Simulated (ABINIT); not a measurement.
**Zero-point renormalisation of the gap of CsH by perturbation theory**

Aim: the zero-point and thermal shift of the gap of CsH in non-adiabatic Allen–Heine–Cardona theory.

Calculated with ABINIT 10.8.3; DFT LDA, scalar-relativistic, plane waves, PseudoDojo norm-conserving pseudopotentials.

### Step 1. Set-up

Symmetry: Pm-3m, No. 221, cubic system. Conventional cell: a = 3.818 Å, b = 3.818 Å, c = 3.818 Å, α = 90.00°, β = 90.00°, γ = 90.00°. Nearest to Cs lie 8 H at 3.31 Å. Nearest to H lie 8 Cs at 3.31 Å. Farther neighbours are not listed.

### Step 2. Relaxing the structure

Band edges move by tens of meV for each per cent of volume, so cell and ions are relaxed before anything is read from the bands.

relax.abi

```
# relaxation
ionmov 2
optcell 2
ecutsm 0.5
dilatmx 1.08
ntime 40
tolmxf 2.0d-06
tolvrs 1.0d-14
prtwf 0
prtden 0
chksymtnons 0

# basis, mesh and filling
ecut 37.0
ngkpt 6 6 6
nshiftk 1
shiftk 0.0 0.0 0.0
istwfk *1
occopt 1
nband 5
nstep 100
diemac 9.0
prtebands 0
prtgsr 0

# cell and atoms
acell 7.215746372 7.215746372 7.215746372
rprim 
    1.0 0.0 0.0
    0.0 1.0 0.0
    0.0 0.0 1.0
ntypat 2
znucl 55 1
natom 2
typat 1 2
xred 
    0.0 0.0 0.0
    0.5 0.5 0.5
pp_dirpath "./pseudo"
pseudos "Cs.upf, H.upf"
```

Command:

```console
OMP_NUM_THREADS=1 mpirun -n 8 abinit relax.abi > relax.log
```

Numbers of over 12 decimals in the logs are rounded to 6 here.

The log of the run:

```text
- input  file    -> relax.abi
- output file    -> relax.abo
- root for input  files -> relaxi
- root for output files -> relaxo

 Symmetries : space group Pm -3 m (#221); Bravais cP (primitive cubic)
================================================================================
 Values of the parameters that define the memory need of the present run
     intxc =       0    ionmov =       2      iscf =       7    lmnmax =       8
[...]
0.02778    0.00463
           xangst      0.0000000000E+00  0.0000000000E+00  0.0000000000E+00
[...]
xcart      0.0000000000E+00  0.0000000000E+00  0.0000000000E+00
                       3.4361071874E+00  3.4361071874E+00  3.4361071874E+00
             xred      0.0000000000E+00  0.0000000000E+00  0.0000000000E+00
                       5.0000000000E-01  5.0000000000E-01  5.0000000000E-01
            znucl       55.00000    1.00000

================================================================================
[key lines of the parts left out:]
pressure_GPa:   1.5809E-04
Total energy (etotal) [Ha]= -2.40294927593884E+01
```

It took 24 s on 8 MPI ranks of Arm Neoverse V1, shared host; peak memory 0.09 GiB.

The steps of the relaxation:

```csv
step,energy less that of the first step (eV),largest force (eV/Å),volume (Å³)
1,0.0000,0.0000,55.67
2,-0.0040,0.0000,55.34
3,-0.0484,0.0000,46.21
4,-0.0529,0.0000,48.54
5,-0.0531,0.0000,48.12
6,-0.0531,0.0000,48.09
```

```csv
"conventional cell, symmetrised",before,after,change
a (Å),3.818,3.637,-4.8 %
b (Å),3.818,3.637,-4.8 %
c (Å),3.818,3.637,-4.8 %
volume (Å³/atom),27.84,24.05,-13.6 %
```

Final coordinates:

```xyz
2
Lattice="3.6366 0.0000 0.0000 0.0000 3.6366 0.0000 0.0000 0.0000 3.6366" Properties=species:S:1:pos:R:3 pbc="T T T"
Cs    0.0000    0.0000    0.0000
H     1.8183    1.8183    1.8183
```

This step gave:

```yaml
free_energy: -653.8758 eV
volume_per_atom: 24.05 Å³
pressure: 1.58e-4 GPa
```

The cell shrank by 13.6 % in volume.

### Step 3. Ground state

The ground state, with its potential written out for the Sternheimer part of the self-energy.

gs.abi

```
# ground state
tolvrs 1.0d-16
prtden 1
prtwf 1

# basis, mesh and filling
ecut 37.0
ngkpt 8 8 8
nshiftk 1
shiftk 0.0 0.0 0.0
istwfk *1
occopt 1
nband 5
nstep 100
diemac 9.0
prtebands 0
prtgsr 0

# cell and atoms
acell 6.872214375 6.872214375 6.872214375
rprim 
    1.0 0.0 0.0
    0.0 1.0 0.0
    0.0 0.0 1.0
ntypat 2
znucl 55 1
natom 2
typat 1 2
xred 
    0.0 0.0 0.0
    0.5 0.5 0.5
pp_dirpath "./pseudo"
pseudos "Cs.upf, H.upf"

prtpot 1
```

Command:

```console
OMP_NUM_THREADS=1 mpirun -n 8 abinit gs.abi > gs.log
```

The log of the run:

```text
- input  file    -> gs.abi
- output file    -> gs.abo
- root for input  files -> gsi
- root for output files -> gso

 Symmetries : space group Pm -3 m (#221); Bravais cP (primitive cubic)
================================================================================
 Values of the parameters that define the memory need of the present run
     intxc =       0    ionmov =       0      iscf =       7    lmnmax =       8
     lnmax =       8     mgfft =      40  mpssoang =       4    mqgrid =    3001
[...]
0.01172    0.01563    0.02344    0.01172    0.00195
           xangst      0.0000000000E+00  0.0000000000E+00  0.0000000000E+00
[...]
xcart      0.0000000000E+00  0.0000000000E+00  0.0000000000E+00
                       3.4361071875E+00  3.4361071875E+00  3.4361071875E+00
             xred      0.0000000000E+00  0.0000000000E+00  0.0000000000E+00
                       5.0000000000E-01  5.0000000000E-01  5.0000000000E-01
            znucl       55.00000    1.00000

================================================================================
[key lines of the parts left out:]
pressure_GPa:  -6.9138E-03
```

Wall time 6.6 s (8 MPI ranks); peak memory 0.08 GiB; 52 s of CPU time.

This step gave:

```yaml
free_energy: -653.8760 eV
pressure: -0.006914 GPa
```

The run ends at a pressure of -0.01 GPa.

### Step 4. Phonons and first-order potentials

Phonons and first-order potentials on the 4×4×4 mesh, with the field response for the long-range dipole terms.

dfpt.abi

```
ndtset 11

# common to the responses
getwfk_filepath "gso_WFK"
nqpt 1
kptopt 3
rfphon 1
rfatpol 1 2
rfdir 1 1 1
tolvrs 1.0d-08
prtpot 1
prtwf 0
prepgkk 0

# d/dk
qpt1 0.0 0.0 0.0
kptopt1 2
rfphon1 0
rfelfd1 2
iscf1 -3
tolvrs1 0.0
tolwfr1 1.0d-18
prtwf1 1
prtpot1 0

# zone centre: displacements and field
qpt2 0.0 0.0 0.0
kptopt2 2
rfelfd2 3
getddk2 1

# the other wavevectors
qpt3 0.25 0.0 0.0
qpt4 0.5 0.0 0.0
qpt5 0.25 0.25 0.0
qpt6 0.5 0.25 0.0
qpt7 0.5 0.5 0.0
qpt8 0.25 0.25 0.25
qpt9 0.5 0.25 0.25
qpt10 0.5 0.5 0.25
qpt11 0.5 0.5 0.5
getwfq_filepath3 "gso_WFK"
getwfq_filepath4 "gso_WFK"
getwfq_filepath5 "gso_WFK"
getwfq_filepath6 "gso_WFK"
getwfq_filepath7 "gso_WFK"
getwfq_filepath8 "gso_WFK"
getwfq_filepath9 "gso_WFK"
getwfq_filepath10 "gso_WFK"
getwfq_filepath11 "gso_WFK"

# basis, mesh and filling
ecut 37.0
ngkpt 8 8 8
nshiftk 1
shiftk 0.0 0.0 0.0
istwfk *1
occopt 1
nband 5
nstep 100
diemac 9.0
prtebands 0
prtgsr 0

# cell and atoms
acell 6.872214375 6.872214375 6.872214375
rprim 
    1.0 0.0 0.0
    0.0 1.0 0.0
    0.0 0.0 1.0
ntypat 2
znucl 55 1
natom 2
typat 1 2
xred 
    0.0 0.0 0.0
    0.5 0.5 0.5
pp_dirpath "./pseudo"
pseudos "Cs.upf, H.upf"
```

Command:

```console
OMP_NUM_THREADS=1 mpirun -n 8 abinit dfpt.abi > dfpt.log
```

The log of the run:

```text
- input  file    -> dfpt.abi
- output file    -> dfpt.abo
- root for input  files -> dfpti
- root for output files -> dfpto

 DATASET    1 : space group Pm -3 m (#221); Bravais cP (primitive cubic)
================================================================================
 Values of the parameters that define the memory need for DATASET  1 (RF).
     intxc =       0      iscf =      -3    lmnmax =       8     lnmax =       8
     mgfft =      40  mpssoang =       4    mqgrid =    3001     natom =       2
[...]
[...]
                       outvars : Printing only first  50 k-points.
           xangst      0.0000000000E+00  0.0000000000E+00  0.0000000000E+00
[...]
xcart      0.0000000000E+00  0.0000000000E+00  0.0000000000E+00
                       3.4361071875E+00  3.4361071875E+00  3.4361071875E+00
             xred      0.0000000000E+00  0.0000000000E+00  0.0000000000E+00
                       5.0000000000E-01  5.0000000000E-01  5.0000000000E-01
            znucl       55.00000    1.00000

================================================================================
```

Elapsed: 15 min, on 8 MPI ranks; peak memory 0.14 GiB.

ε∞:

```
4.21 0.00 0.00
0.00 4.21 0.00
0.00 0.00 4.21
```

The ε∞ is isotropic, 4.21.

### Step 5. Bands for the sum, k-mesh 4×4×4

The sum over wavevectors needs wavefunctions at k + q, with a few empty bands.

nscf4_15.abi

```
# bands on the mesh of the sum
iscf -2
getden_filepath "gso_DEN"
tolwfr 1.0d-16
nbdbuf 4
prtwf 1

# basis, mesh and filling
ecut 37.0
ngkpt 4 4 4
nshiftk 1
shiftk 0.0 0.0 0.0
istwfk *1
occopt 1
nband 19
nstep 100
diemac 9.0
prtebands 0
prtgsr 0

# cell and atoms
acell 6.872214375 6.872214375 6.872214375
rprim 
    1.0 0.0 0.0
    0.0 1.0 0.0
    0.0 0.0 1.0
ntypat 2
znucl 55 1
natom 2
typat 1 2
xred 
    0.0 0.0 0.0
    0.5 0.5 0.5
pp_dirpath "./pseudo"
pseudos "Cs.upf, H.upf"
```

Command:

```console
OMP_NUM_THREADS=1 mpirun -n 8 abinit nscf4_15.abi > nscf4_15.log
```

The log of the run:

```text
- input  file    -> nscf4_15.abi
- output file    -> nscf4_15.abo
- root for input  files -> nscf4_15i
- root for output files -> nscf4_15o

 Symmetries : space group Pm -3 m (#221); Bravais cP (primitive cubic)
================================================================================
 Values of the parameters that define the memory need of the present run
     intxc =       0    ionmov =       0      iscf =      -2    lmnmax =       8
     lnmax =       8     mgfft =      40  mpssoang =       4    mqgrid =    3001
[...]
typat      1  2
              wtk        0.01563    0.09375    0.04688    0.18750    0.18750    0.04688
                         0.12500    0.18750    0.09375    0.01563
           xangst      0.0000000000E+00  0.0000000000E+00  0.0000000000E+00
[...]
xcart      0.0000000000E+00  0.0000000000E+00  0.0000000000E+00
                       3.4361071875E+00  3.4361071875E+00  3.4361071875E+00
             xred      0.0000000000E+00  0.0000000000E+00  0.0000000000E+00
                       5.0000000000E-01  5.0000000000E-01  5.0000000000E-01
            znucl       55.00000    1.00000

================================================================================
```

Wall time 9.3 s (8 MPI ranks); peak memory 0.07 GiB; 74 s of CPU time.

Numbers from this step:

- gap on the mesh of this run: 2.421 eV

### Step 6. The electron–phonon self-energy, k-mesh 4×4×4, fine mesh 4×4×4

The Fan–Migdal and Debye–Waller terms at the band edges. High empty bands enter by the Sternheimer equation, and the divergence of polar coupling at the zone centre is integrated analytically.

eph_q4.abi

```
# electron-phonon self-energy
optdriver 7
eph_task 4
getddb_filepath "merged_DDB"
getdvdb_filepath "merged_DVDB"
getwfk_filepath "nscf4_15o_WFK"
getpot_filepath "gso_POT"
ddb_ngqpt 4 4 4
eph_ngqpt_fine 4 4 4
eph_stern 1
eph_intmeth 1
zcut 0.01 eV
tmesh 0.0 100.0 9
gw_qprange 0
symsigma 1
eph_frohl_ntheta 12
nfreqsp 241
freqspmax 2.4 eV
prtphdos 0
mixprec 1
boxcutmin 1.1
tolwfr 1.0d-14

# basis, mesh and filling
ecut 37.0
ngkpt 4 4 4
nshiftk 1
shiftk 0.0 0.0 0.0
istwfk *1
occopt 1
nband 15
nstep 100
diemac 9.0
prtebands 0
prtgsr 0

# cell and atoms
acell 6.872214375 6.872214375 6.872214375
rprim 
    1.0 0.0 0.0
    0.0 1.0 0.0
    0.0 0.0 1.0
ntypat 2
znucl 55 1
natom 2
typat 1 2
xred 
    0.0 0.0 0.0
    0.5 0.5 0.5
pp_dirpath "./pseudo"
pseudos "Cs.upf, H.upf"
```

mrgddb.in

```
merged_DDB
merged
10
dfpto_DS2_DDB
dfpto_DS3_DDB
dfpto_DS4_DDB
dfpto_DS5_DDB
dfpto_DS6_DDB
dfpto_DS7_DDB
dfpto_DS8_DDB
dfpto_DS9_DDB
dfpto_DS10_DDB
dfpto_DS11_DDB
```

mrgdv.in

```
merged_DVDB
merged
36
dfpto_DS2_POT1
dfpto_DS2_POT4
dfpto_DS3_POT1
dfpto_DS3_POT2
dfpto_DS3_POT4
dfpto_DS3_POT5
dfpto_DS4_POT1
dfpto_DS4_POT2
dfpto_DS4_POT4
dfpto_DS4_POT5
dfpto_DS5_POT1
dfpto_DS5_POT3
dfpto_DS5_POT4
dfpto_DS5_POT6
dfpto_DS6_POT1
dfpto_DS6_POT2
dfpto_DS6_POT3
dfpto_DS6_POT4
dfpto_DS6_POT5
dfpto_DS6_POT6
dfpto_DS7_POT1
dfpto_DS7_POT3
dfpto_DS7_POT4
dfpto_DS7_POT6
dfpto_DS8_POT1
dfpto_DS8_POT4
dfpto_DS9_POT1
dfpto_DS9_POT2
dfpto_DS9_POT4
dfpto_DS9_POT5
dfpto_DS10_POT1
dfpto_DS10_POT3
dfpto_DS10_POT4
dfpto_DS10_POT6
dfpto_DS11_POT1
dfpto_DS11_POT4
```

Command:

```console
OMP_NUM_THREADS=1 mpirun -n 8 abinit eph_q4.abi > eph_q4.log
```

The log of the run:

```text
- input  file    -> eph_q4.abi
- output file    -> eph_q4.abo
- root for input  files -> eph_q4i
- root for output files -> eph_q4o

 Symmetries : space group Pm -3 m (#221); Bravais cP (primitive cubic)
================================================================================
 Values of the parameters that define the memory need of the present run
     intxc =       0    ionmov =       0      iscf =       7    lmnmax =       8
     lnmax =       8     mgfft =      24  mpssoang =       4    mqgrid =    3001
[...]
tolwfr      1.00000000E-14
            tmesh      0.00000000E+00  1.00000000E+02  9.00000000E+00
            typat      1  2
           xangst      0.0000000000E+00  0.0000000000E+00  0.0000000000E+00
[...]
xcart      0.0000000000E+00  0.0000000000E+00  0.0000000000E+00
                       3.4361071875E+00  3.4361071875E+00  3.4361071875E+00
             xred      0.0000000000E+00  0.0000000000E+00  0.0000000000E+00
                       5.0000000000E-01  5.0000000000E-01  5.0000000000E-01
             zcut      3.67493222E-04 Hartree
            znucl       55.00000    1.00000

================================================================================
```

Wall time 3.7 s (8 MPI ranks); peak memory 0.09 GiB.

Bands 1 to 5 are filled. Self energy, by row:

```csv
T (K),k1,k2,k3,band,E_KS (eV),E_QP (eV),E_QP - E_KS (eV),Re Sigma(E_KS) (eV),Im Sigma(E_KS) (eV),Z,Fan-Migdal (eV),Debye-Waller (eV)
0,0.5,0.5,0.5,5,3.532,3.746,0.214,0.234,-0.001,0.913,-2.542,2.776
0,0.5,0.5,0.5,6,5.953,5.742,-0.21,-0.222,-0.001,0.948,-0.169,-0.053
0,0.5,0.5,0.5,7,5.953,5.742,-0.21,-0.222,-0.001,0.948,-0.169,-0.053
0,0.5,0.5,0.5,8,5.953,5.742,-0.21,-0.222,-0.001,0.948,-0.169,-0.053
300,0.5,0.5,0.5,5,3.532,3.684,0.152,0.175,-0.001,0.868,-3.517,3.692
300,0.5,0.5,0.5,6,5.953,5.767,-0.186,-0.21,-0.001,0.882,-0.127,-0.083
300,0.5,0.5,0.5,7,5.953,5.767,-0.186,-0.21,-0.001,0.882,-0.127,-0.083
300,0.5,0.5,0.5,8,5.953,5.767,-0.186,-0.21,-0.001,0.882,-0.127,-0.083
600,0.5,0.5,0.5,5,3.532,3.633,0.101,0.127,-0.002,0.796,-5.756,5.883
600,0.5,0.5,0.5,6,5.953,5.784,-0.169,-0.21,-0.002,0.805,-0.071,-0.138
600,0.5,0.5,0.5,7,5.953,5.784,-0.169,-0.21,-0.002,0.805,-0.071,-0.138
600,0.5,0.5,0.5,8,5.953,5.784,-0.169,-0.21,-0.002,0.805,-0.071,-0.138
```

Non-adiabatic Allen-Heine-Cardona theory, fixed cell. The shift of the fundamental gap, on the mass shell by temperature:

```csv
temperature (K),"shift of the fundamental gap, on the mass shell (meV)"
0,-456
100,-433
200,-407
300,-385
400,-367
500,-351
600,-337
700,-323
800,-310
```

### Step 7. The electron–phonon self-energy, k-mesh 8×8×8, fine mesh 8×8×8

A denser mesh for the sum, with the potentials interpolated from the coarse one.

eph_q8.abi, as its differences from eph_q4.abi of step 6:

```diff
@@ -5,6 +5,6 @@
 getdvdb_filepath "merged_DVDB"
-getwfk_filepath "nscf4_15o_WFK"
+getwfk_filepath "nscf8_15o_WFK"
 getpot_filepath "gso_POT"
 ddb_ngqpt 4 4 4
-eph_ngqpt_fine 4 4 4
+eph_ngqpt_fine 8 8 8
 eph_stern 1
@@ -25,3 +25,3 @@
 ecut 37.0
-ngkpt 4 4 4
+ngkpt 8 8 8
 nshiftk 1
```

Command:

```console
OMP_NUM_THREADS=1 mpirun -n 8 abinit eph_q8.abi > eph_q8.log
```

The log of the run:

```text
- input  file    -> eph_q8.abi
- output file    -> eph_q8.abo
- root for input  files -> eph_q8i
- root for output files -> eph_q8o

 Symmetries : space group Pm -3 m (#221); Bravais cP (primitive cubic)
================================================================================
 Values of the parameters that define the memory need of the present run
     intxc =       0    ionmov =       0      iscf =       7    lmnmax =       8
     lnmax =       8     mgfft =      24  mpssoang =       4    mqgrid =    3001
[...]
tolwfr      1.00000000E-14
            tmesh      0.00000000E+00  1.00000000E+02  9.00000000E+00
            typat      1  2
           xangst      0.0000000000E+00  0.0000000000E+00  0.0000000000E+00
[...]
xcart      0.0000000000E+00  0.0000000000E+00  0.0000000000E+00
                       3.4361071875E+00  3.4361071875E+00  3.4361071875E+00
             xred      0.0000000000E+00  0.0000000000E+00  0.0000000000E+00
                       5.0000000000E-01  5.0000000000E-01  5.0000000000E-01
             zcut      3.67493222E-04 Hartree
            znucl       55.00000    1.00000

================================================================================
```

Wall time 7.1 s (8 MPI ranks); peak memory 0.12 GiB; 56 s of CPU time.

Bands 1 to 5 are filled. Self energy, by row:

```csv
T (K),k1,k2,k3,band,E_KS (eV),E_QP (eV),E_QP - E_KS (eV),Re Sigma(E_KS) (eV),Im Sigma(E_KS) (eV),Z,Fan-Migdal (eV),Debye-Waller (eV)
0,0.5,0.5,0.5,5,3.532,3.67,0.138,0.158,-0.001,0.872,-2.617,2.775
0,0.5,0.5,0.5,6,5.953,5.816,-0.137,-0.151,-0.001,0.908,-0.097,-0.053
0,0.5,0.5,0.5,7,5.953,5.816,-0.137,-0.151,-0.001,0.908,-0.097,-0.053
0,0.5,0.5,0.5,8,5.953,5.816,-0.137,-0.151,-0.001,0.908,-0.097,-0.053
300,0.5,0.5,0.5,5,3.532,3.624,0.092,0.112,-0.002,0.818,-3.684,3.796
300,0.5,0.5,0.5,6,5.953,5.823,-0.13,-0.157,-0.002,0.827,-0.073,-0.085
300,0.5,0.5,0.5,7,5.953,5.823,-0.13,-0.157,-0.002,0.827,-0.073,-0.085
300,0.5,0.5,0.5,8,5.953,5.823,-0.13,-0.157,-0.002,0.827,-0.073,-0.085
600,0.5,0.5,0.5,5,3.532,3.593,0.062,0.085,-0.004,0.728,-6.007,6.092
600,0.5,0.5,0.5,6,5.953,5.818,-0.135,-0.185,-0.004,0.728,-0.044,-0.141
600,0.5,0.5,0.5,7,5.953,5.818,-0.135,-0.185,-0.004,0.728,-0.044,-0.141
600,0.5,0.5,0.5,8,5.953,5.818,-0.135,-0.185,-0.004,0.728,-0.044,-0.141
```

Non-adiabatic Allen-Heine-Cardona theory, fixed cell. The shift of the fundamental gap, on the mass shell by temperature:

```csv
temperature (K),"shift of the fundamental gap, on the mass shell (meV)"
0,-309
100,-295
200,-278
300,-269
400,-266
500,-267
600,-270
700,-275
800,-280
```

On the mass shell the zero-point shift moves by +147 meV from the mesh before.

### Step 8. The electron–phonon self-energy, k-mesh 16×16×16, fine mesh 16×16×16

A denser mesh for the sum, with the potentials interpolated from the coarse one.

eph_q16.abi, as its differences from eph_q8.abi of step 7:

```diff
@@ -5,6 +5,6 @@
 getdvdb_filepath "merged_DVDB"
-getwfk_filepath "nscf8_15o_WFK"
+getwfk_filepath "nscf16_15o_WFK"
 getpot_filepath "gso_POT"
 ddb_ngqpt 4 4 4
-eph_ngqpt_fine 8 8 8
+eph_ngqpt_fine 16 16 16
 eph_stern 1
@@ -25,3 +25,3 @@
 ecut 37.0
-ngkpt 8 8 8
+ngkpt 16 16 16
 nshiftk 1
```

Command:

```console
OMP_NUM_THREADS=1 mpirun -n 8 abinit eph_q16.abi > eph_q16.log
```

The log of the run:

```text
- input  file    -> eph_q16.abi
- output file    -> eph_q16.abo
- root for input  files -> eph_q16i
- root for output files -> eph_q16o

 Symmetries : space group Pm -3 m (#221); Bravais cP (primitive cubic)
================================================================================
 Values of the parameters that define the memory need of the present run
     intxc =       0    ionmov =       0      iscf =       7    lmnmax =       8
     lnmax =       8     mgfft =      24  mpssoang =       4    mqgrid =    3001
[...]
tolwfr      1.00000000E-14
            tmesh      0.00000000E+00  1.00000000E+02  9.00000000E+00
            typat      1  2
           xangst      0.0000000000E+00  0.0000000000E+00  0.0000000000E+00
[...]
xcart      0.0000000000E+00  0.0000000000E+00  0.0000000000E+00
                       3.4361071875E+00  3.4361071875E+00  3.4361071875E+00
             xred      0.0000000000E+00  0.0000000000E+00  0.0000000000E+00
                       5.0000000000E-01  5.0000000000E-01  5.0000000000E-01
             zcut      3.67493222E-04 Hartree
            znucl       55.00000    1.00000

================================================================================
```

Wall time 21 s (8 MPI ranks); peak memory 0.23 GiB.

Bands 1 to 5 are filled; E_QP and Z are left blank where the level sits near a pole and the linearised equation fails. Self energy, by row:

```csv
T (K),k1,k2,k3,band,E_KS (eV),E_QP (eV),E_QP - E_KS (eV),Re Sigma(E_KS) (eV),Im Sigma(E_KS) (eV),Z,Fan-Migdal (eV),Debye-Waller (eV)
0,0.5,0.5,0.5,5,3.532,3.639,0.107,0.134,-0.003,0.794,-2.642,2.776
0,0.5,0.5,0.5,6,5.953,5.848,-0.104,-0.129,-0.002,0.805,-0.076,-0.053
0,0.5,0.5,0.5,7,5.953,5.848,-0.104,-0.129,-0.002,0.805,-0.076,-0.053
0,0.5,0.5,0.5,8,5.953,5.848,-0.104,-0.129,-0.002,0.805,-0.076,-0.053
300,0.5,0.5,0.5,5,3.532,3.597,0.065,0.094,-0.005,0.693,-3.763,3.857
300,0.5,0.5,0.5,6,5.953,-,-,-0.141,-0.013,-,-0.055,-0.086
300,0.5,0.5,0.5,7,5.953,-,-,-0.141,-0.013,-,-0.055,-0.086
300,0.5,0.5,0.5,8,5.953,-,-,-0.141,-0.013,-,-0.055,-0.086
600,0.5,0.5,0.5,5,3.532,-,-,0.095,-0.013,-,-6.119,6.215
600,0.5,0.5,0.5,6,5.953,-,-,-0.177,-0.067,-,-0.033,-0.144
600,0.5,0.5,0.5,7,5.953,-,-,-0.177,-0.067,-,-0.033,-0.144
600,0.5,0.5,0.5,8,5.953,-,-,-0.177,-0.067,-,-0.033,-0.144
```

Non-adiabatic Allen-Heine-Cardona theory, fixed cell. The shift of the fundamental gap, on the mass shell by temperature:

```csv
temperature (K),"shift of the fundamental gap, on the mass shell (meV)"
0,-263
100,-251
200,-238
300,-235
400,-242
500,-255
600,-272
700,-291
800,-313
```

On the mass shell the zero-point shift moves by +46 meV from the mesh before.

(Part 1 of 2 ends here.)

[Launcher and loader lines and one remark on files are left out of these logs.]

[Logs are printed without paths, hosts, clocks, repeated set-up lines and the standing remarks that a program may print on its own settings, such as how far it seeks lower states.]

[Hosts, paths, dates, database ids (printed as entryN), source tags and the programs' standing remarks are cut or masked in the printed files.]
